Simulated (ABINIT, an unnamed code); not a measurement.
Planning a run of ABINIT 10.8.3 on SnS2 (Berndtite-2T). The input:

```
acell 3*1.0 Angstrom
rprim 
  3.639000000016 -0.000000000004 0.000000000000
  -1.819500000005 3.151466444388 0.000000000000
  0.000000000000 0.000000000000 5.868000000000
ntypat 2
znucl 50 16
natom 3
typat 1 2 2
xred 
  0.000000000000 0.000000000000 0.000000000000
  0.333333333333 0.666666666667 0.250000000000
  0.666666666667 0.333333333333 0.750000000000
pp_dirpath "pseudos"
pseudos "Sn.upf, S.upf"
ecut 38
iscf -2
irdden 1
kptopt 0
nkpt 75
kpt 
  0.00000000 0.00000000 0.00000000
  0.06250000 0.00000000 0.00000000
  0.12500000 0.00000000 0.00000000
  0.18750000 0.00000000 0.00000000
  0.25000000 0.00000000 0.00000000
  0.31250000 0.00000000 0.00000000
  0.37500000 0.00000000 0.00000000
  0.43750000 0.00000000 0.00000000
  0.50000000 0.00000000 0.00000000
  0.47916667 0.04166667 0.00000000
  0.45833333 0.08333333 0.00000000
  0.43750000 0.12500000 0.00000000
  0.41666666 0.16666666 0.00000000
  0.39583333 0.20833333 0.00000000
  0.37500000 0.25000000 0.00000000
  0.35416666 0.29166666 0.00000000
  0.33333333 0.33333333 0.00000000
  0.29166666 0.29166666 0.00000000
  0.25000000 0.25000000 0.00000000
  0.20833333 0.20833333 0.00000000
  0.16666666 0.16666666 0.00000000
  0.12500000 0.12500000 0.00000000
  0.08333333 0.08333333 0.00000000
  0.04166667 0.04166667 0.00000000
  0.00000000 0.00000000 0.00000000
  0.00000000 0.00000000 0.06250000
  0.00000000 0.00000000 0.12500000
  0.00000000 0.00000000 0.18750000
  0.00000000 0.00000000 0.25000000
  0.00000000 0.00000000 0.31250000
  0.00000000 0.00000000 0.37500000
  0.00000000 0.00000000 0.43750000
  0.00000000 0.00000000 0.50000000
  0.06250000 0.00000000 0.50000000
  0.12500000 0.00000000 0.50000000
  0.18750000 0.00000000 0.50000000
  0.25000000 0.00000000 0.50000000
  0.31250000 0.00000000 0.50000000
  0.37500000 0.00000000 0.50000000
  0.43750000 0.00000000 0.50000000
  0.50000000 0.00000000 0.50000000
  0.47916667 0.04166667 0.50000000
  0.45833333 0.08333333 0.50000000
  0.43750000 0.12500000 0.50000000
  0.41666666 0.16666666 0.50000000
  0.39583333 0.20833333 0.50000000
  0.37500000 0.25000000 0.50000000
  0.35416666 0.29166666 0.50000000
  0.33333333 0.33333333 0.50000000
  0.29166666 0.29166666 0.50000000
  0.25000000 0.25000000 0.50000000
  0.20833333 0.20833333 0.50000000
  0.16666666 0.16666666 0.50000000
  0.12500000 0.12500000 0.50000000
  0.08333333 0.08333333 0.50000000
  0.04166667 0.04166667 0.50000000
  0.00000000 0.00000000 0.50000000
  0.50000000 0.00000000 0.50000000
  0.50000000 0.00000000 0.43750000
  0.50000000 0.00000000 0.37500000
  0.50000000 0.00000000 0.31250000
  0.50000000 0.00000000 0.25000000
  0.50000000 0.00000000 0.18750000
  0.50000000 0.00000000 0.12500000
  0.50000000 0.00000000 0.06250000
  0.50000000 0.00000000 0.00000000
  0.33333333 0.33333333 0.50000000
  0.33333333 0.33333333 0.43750000
  0.33333333 0.33333333 0.37500000
  0.33333333 0.33333333 0.31250000
  0.33333333 0.33333333 0.25000000
  0.33333333 0.33333333 0.18750000
  0.33333333 0.33333333 0.12500000
  0.33333333 0.33333333 0.06250000
  0.33333333 0.33333333 0.00000000
istwfk *1
nband 24
nbdbuf 2
tolwfr 1e-08
nstep 40
prtwf 0
prtvol 0
indata_prefix "in"
outdata_prefix "out"
tmpdata_prefix "tmp"
```

The database entry behind the starting cell differs from later determinations by our own check (c about 0.5 % short), so it need not match the best structure at ambient conditions.

```sh
OMP_NUM_THREADS=1 mpirun -n 8 abinit run.abi > log
```

Question: How long will it take on 8 MPI ranks of Arm Neoverse N1, shared host, and how much memory?

It took 40 s; on shared hardware allow 20 s to 81 s. Peak host memory was 0.65 GiB.

[Paths, hosts, dates, memory and timing lines, banners, echoed tables and standing remarks are left out of the program output.]

[Logs are printed without paths, hosts, clocks, repeated set-up lines and the standing remarks that a program may print on its own settings, such as how far it seeks lower states.]

[Runs of the session that timed out or met a known fault of the program may be left out.]

[Hosts, paths, dates, database ids (printed as entryN), source tags and the programs' standing remarks are cut or masked in the printed files.]

[G0W0 gaps are taken among the corrected bands and points alone; a level outside them can change the order at an edge.]

[Where the unnamed code stands beside ABINIT at settings called matched, ABINIT's density can come from a denser mesh and the files from another edition; pairs whose starting gaps differed by over 0.03 eV were left out, so agreement reads better than it is.]
